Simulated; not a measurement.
# Bands by layer and vacuum level of bilayer YCl, part 4 of 4

Aim: the bands that angle-resolved photoemission would see on bilayer YCl, and the vacuum level.

DFT, LDA, plane-wave PAW, default files, scalar-relativistic (the session's first sound run).

So far, work function, upper face (eV): step 3 (relaxation) 5.00; step 4 (bands by layer) 4.97.

### 5. With r²SCAN

This step: DFT, r2SCAN, plane-wave PAW, default files, scalar-relativistic.

The run is repeated with r²SCAN on the same cell, to see how much the levels hang on the functional.

Input file input.yaml:

```yaml
crystal:
  lattice:
    - [3.5564792317, 0.0, 0.0]
    - [-1.7782396159, 3.0800013627, 0.0]
    - [0.0, 0.0, 30.324085]
  atoms:
    - { symbol: Cl, position: [0.0, 0.0, 0.7499400271] }
    - { symbol: "Y", position: [0.6666666667, 0.3333333333, 0.6921533141] }
    - { symbol: "Y", position: [0.3333333333, 0.6666666667, 0.6010114019] }
    - { symbol: Cl, position: [0.0, 0.0, 0.5435885796] }
    - { symbol: Cl, position: [0.3333333333, 0.6666666667, 0.4564114204] }
    - { symbol: "Y", position: [0.0, 0.0, 0.3989885981] }
    - { symbol: "Y", position: [0.6666666667, 0.3333333333, 0.3078466859] }
    - { symbol: Cl, position: [0.3333333333, 0.6666666667, 0.2500599729] }
kpoints:
  mp_grid: { grid: [12, 12, 1] }
scf:
  occupations: { method: fermi_dirac, width: 0.02 }
  n_extra_bands: 12
hamiltonian:
  xc: r2scan
  pseudopotentials: { kind: paw }
output:
  forces: true
  write_potential: true
  volumetric_format: []
  eigenstates:
    kpoints:
      - [0.33333333, 0.33333333, 0.0]
      - [0.31666667, 0.31666667, 0.0]
      - [0.3, 0.3, 0.0]
      - [0.28333333, 0.28333333, 0.0]
      - [0.26666667, 0.26666667, 0.0]
      - [0.25, 0.25, 0.0]
      # [... 40 more points ...]
      - [0.36666667, 0.26666667, 0.0]
      - [0.35, 0.3, 0.0]
    e_range: [-8.0, 6.0]
    unfold:
      supercell_matrix: [[1, 0, 0], [0, 1, 0], [0, 0, 1]]
      layers:
        axis: 3
        edges: [0.118152, 0.353418, 0.396641, 0.603359, 0.646581, 0.881848]
```

Started as:

```bash
$ dft run input.yaml --threads 4 --pin off --max-ram 8192MiB --backend cpu --events-out ev --progress --plain --runs-dir out
```

Numbers of over 12 decimals in the logs are rounded to 6 here.

Output:

```text
[...]
Crystal: 8 atoms, lattice volume = 332.169 Å³
Basis set: ecut = 500 eV, 8499 PW (Γ), exchange–correlation on 108×108×900 points (64 copies of the dense FFT grid, shifted against one another)
Bands: 48, of which v1, the nominal top of the filled ones, is band 36 counted from 1 (35 counted from 0)
Symmetry: 12 space group operations
[...]
k-points: 19 of 144
[...]
SCF iter   1: F=—  HF=-19785.808850 eV  |F-HF|=—  |Δ(HF+E_count)|=         —  Δρ=5.22e-3  dr2=3.82e-1  dr2_τ=4.56e-2  ethr=1.77e-3  ⟨swp⟩=8.5  Hψ=4299  notcnv=0  defer=17
[...]
SCF iter  10: F=-19786.006040 eV  HF=-19786.006040 eV  |F-HF|=3.00e-8  |Δ(HF+E_count)|=   1.96e-7  Δρ=3.56e-6  dr2=4.61e-8  dr2_τ=1.36e-9  ethr=1.39e-10  ⟨swp⟩=19.8  Hψ=7989  notcnv=0
SCF 1 converged in 10 iterations: F = -19786.006040 eV  dr2 = 4.61e-8
[...]
SCF converged after 10 iterations
Free energy (F): -19786.006040 eV
[...]
Internal energy: -19785.987307 eV  (E = F + TS)
E sigma→0 (E₀):  -19785.996674 eV
Entropy (-TS):   -0.018733 eV (-2.342 meV/atom)
Fermi energy:    3.318046 eV
[...]
--- Forces (eV/Å), atoms counted from 1 ---
  atom   1  Cl    -0.00000000    -0.00000000     0.50985456
  atom   2  Y     -0.00000000     0.00000000    -0.04601150
  atom   3  Y      0.00000000    -0.00000000     0.14334717
  atom   4  Cl    -0.00000000    -0.00000000    -0.22926739
  atom   5  Cl     0.00000000     0.00000000     0.22926739
  atom   6  Y     -0.00000000     0.00000000    -0.14334717
  atom   7  Y      0.00000000    -0.00000000     0.04601150
  atom   8  Cl     0.00000000     0.00000000    -0.50985456
  max |Σ_I F_I| component: 1.11e-16 eV/Å
--- Band table (eV; the first three rows and the last of 19) ---
  k-point 0: bands = [... 32 lower, 1.0871, 1.3442, 2.8598, 3.0543, 5.2438, 5.2973, 5.4400, 5.4400, ... 8 higher]
  k-point 1: bands = [... 32 lower, 1.2114, 1.4018, 2.9300, 3.0598, 5.1411, 5.1793, 5.3377, 5.3733, ... 8 higher]
  k-point 2: bands = [... 32 lower, 1.4534, 1.5220, 3.0726, 3.0835, 4.5725, 4.6032, 5.3544, 5.3981, ... 8 higher]
  k-point 18: bands = [... 32 lower, 2.7936, 2.7936, 3.3557, 3.3584, 3.3635, 3.3635, 5.9559, 6.1344, ... 8 higher]
```

It took 30 s on 4 threads of Arm Neoverse V1, shared host; peak memory 1.5 GiB; 1.9 min of CPU time.

Numbers from this step:

| Quantity | Value |
| --- | --- |
| free energy | -19786.0060 eV |
| energy at zero smearing | -19785.9967 eV |
| smearing term TS | 0.01873 eV |
| Fermi energy | 3.318 eV |
| work function, upper face | 4.816 eV |
| work function, lower face | 4.816 eV |

A(k,E), total over k along the path and E. Zero: Fermi level.

Ten even steps from '0' (0.1 eV⁻¹) to '9' (9.1 eV⁻¹), each cell a mean:
```
321122334332223355431111100133
555544323455555545432222222245
123456677766666653100000000231
000000112356666433210000012100
000000002210001221112222220000
000000121000000012210000000000
333343210000000001233221122333
444332222222222222233445555444
223210000000100000001233333222
000022210000000000122100000000
000000122221112222100000000000
000000000011211000000000000000
000000000000000000000000000000
000000000000000000000000000000
000000001224543211100000000000
111123456899899866555444421111
566887567532122466445666678765
666556774321112246754433345666
766554211222222211244322234567
111111111111111111112344433211
000000000000000000000000000000
000000000000000000000000000000
```
Columns: k along the path (Å⁻¹) from 0 to 2.79; rows upwards: E (eV) from -7.7 to 3.61.

Peaks of A(k,E) at the labelled points: for each region the eleven nearest the zero at most, each over 6 % of that point's highest, and the highest may be left out; weight and spread sum the levels within three half widths or 0.3 eV, so near peaks share levels. Peaks of the spectral function, the first 40 of 74 rows:

| point | weight on | E (eV) | A (1/eV) | weight near the peak | rms spread of levels (eV) |
| --- | --- | --- | --- | --- | --- |
| K | total | -5.82 | 9.549 | 8 | 0.226 |
| K | total | -5.48 | 7.149 | 9 | 0.312 |
| K | total | -5.04 | 6.322 | 6 | 0.271 |
| K | total | -4.8 | 5.86 | 4 | 0.13 |
| K | total | -0.52 | 4.86 | 2 | 0 |
| K | total | 0.04 | 8.825 | 4 | 0.003 |
| K | total | 2.82 | 6.752 | 6 | 0.234 |
| K | total | 3.26 | 5.368 | 5 | 0.202 |
| K | top | -5.78 | 2.544 | 1.998 | 0.173 |
| K | top | -5.44 | 2.707 | 2.996 | 0.304 |
| K | top | -5.06 | 2.472 | 1.989 | 0.2 |
| K | top | -0.52 | 1.213 | 0.5 | 0 |
| K | top | 0.04 | 2.203 | 0.999 | 0.002 |
| K | top | 2.82 | 2.146 | 1.497 | 0.214 |
| K | top | 3.26 | 1.318 | 1.455 | 0.21 |
| K | middle | -5.88 | 5.185 | 3.894 | 0.188 |
| K | middle | -4.78 | 4.254 | 1.93 | 0.009 |
| K | middle | -0.52 | 0.673 | 0.259 | 0 |
| K | middle | 0.04 | 1.576 | 0.715 | 0.003 |
| K | middle | 2.66 | 1.704 | 1.276 | 0.158 |
| K | middle | 2.96 | 1.813 | 1.832 | 0.252 |
| K | middle | 3.24 | 1.563 | 1.206 | 0.16 |
| Γ | total | -6.56 | 2.405 | 1 | 0 |
| Γ | total | -5.84 | 4.498 | 2 | 0.023 |
| Γ | total | -5.18 | 2.772 | 1 | 0 |
| Γ | total | -4.16 | 14.35 | 8 | 0.087 |
| Γ | total | -2.22 | 2.852 | 2 | 0.129 |
| Γ | total | -2 | 2.846 | 2 | 0.129 |
| Γ | total | -0.42 | 3.149 | 2 | 0.097 |
| Γ | total | -0.3 | 3.148 | 2 | 0.097 |
| Γ | total | 2.12 | 10.72 | 6 | 0.091 |
| Γ | total | 2.72 | 9.048 | 4 | 0.026 |
| Γ | total | 3.66 | 4.57 | 2 | 0 |
| Γ | top | -5.84 | 2.019 | 0.953 | 0.023 |
| Γ | top | -4.14 | 4.244 | 2 | 0.014 |
| Γ | top | -2.2 | 0.704 | 0.512 | 0.128 |
| Γ | top | -2 | 0.753 | 0.512 | 0.128 |
| Γ | top | -0.42 | 0.791 | 0.492 | 0.097 |
| Γ | top | 2.12 | 2.641 | 1.474 | 0.091 |
| Γ | top | 2.72 | 2.279 | 1.009 | 0.026 |

The planar mean, electrostatic potential oscillates, so the rows of the table below give means over windows of 2.29 Å about each position, cut where the curve ends. Its maxima inside the range that stand out by 2 % of the span (Å: eV): 8.4: -3.88, 10.8: 0.660, 13.1: -4.04, 15.2: 3.81, 17.3: -4.04, 19.5: 0.660, 22.0: -3.88. Its minima: 7.7: -7.23, 9.3: -14.0, 12.1: -14.0, 13.7: -7.33, 16.6: -7.33, 18.2: -14.0, 21.0: -14.0, 22.6: -7.23.

From the Fermi level. The planar mean, electrostatic potential by z; means over each step:

| z (Å) | planar mean, electrostatic potential (eV) |
| --- | --- |
| 1.15 | 4.82 |
| 3.44 | 4.82 |
| 5.72 | 4.34 |
| 8.02 | -6.18 |
| 10.30 | -5.21 |
| 12.59 | -8.90 |
| 14.88 | -0.116 |
| 17.18 | -7.74 |
| 19.46 | -4.62 |
| 21.75 | -8.62 |
| 24.04 | 2.44 |
| 26.34 | 4.82 |
| 28.62 | 4.82 |

Levels are drawn here with a half width of 0.15 eV, so heights of A(k,E) don't compare between steps with other widths.

The two runs compared:

| quantity | this run | base run | difference |
| --- | --- | --- | --- |
| work function, upper face (eV) | 4.8163 | 4.9681 | -0.152 |
| work function, lower face (eV) | 4.8163 | 4.9681 | -0.152 |

The two runs differ clearly in the work function, upper face: 4.82 eV against 4.97 eV.

### 6. What came out

```yaml
work_function: 4.97 eV
y_4d_centre_of_the_filled_part_above_minus_10_ev_from_the_plotted_curve_layer_3: -1.70 eV
```

The Fermi level of bilayer YCl lies 4.97 eV below the vacuum. At 21.2 eV the valence spectrum has its highest listed peaks within 10.8 eV at 0.1 eV (Y 4d) and 4.8 eV (Cl 3p). At 1486.7 eV the valence spectrum has its highest listed peaks within 13 eV at 0.1 eV (Y 4d) and 4.8 eV (Cl 3p), and the deeper Y 4p line at 22.4 eV is higher still (without the spin–orbit splitting that a measurement shows). The shell named is the one with most of the intensity, cross sections included, not always the one with most states there. With r²SCAN, the work function moves from 4.97 to 4.82 eV. Small or evenly spaced maxima in the DOS and spectra can be ripples of the k-mesh.

[Logs are printed without paths, hosts, clocks, repeated set-up lines and the standing remarks that a program may print on its own settings, such as how far it seeks lower states.]

[Hosts, paths, dates, database ids (printed as entryN), source tags and the programs' standing remarks are cut or masked in the printed files.]

[Maps of the electrostatic potential energy from the program leave out the sawtooth potential of an applied field or a dipole correction, so their vacuum need not be flat; work functions include it.]
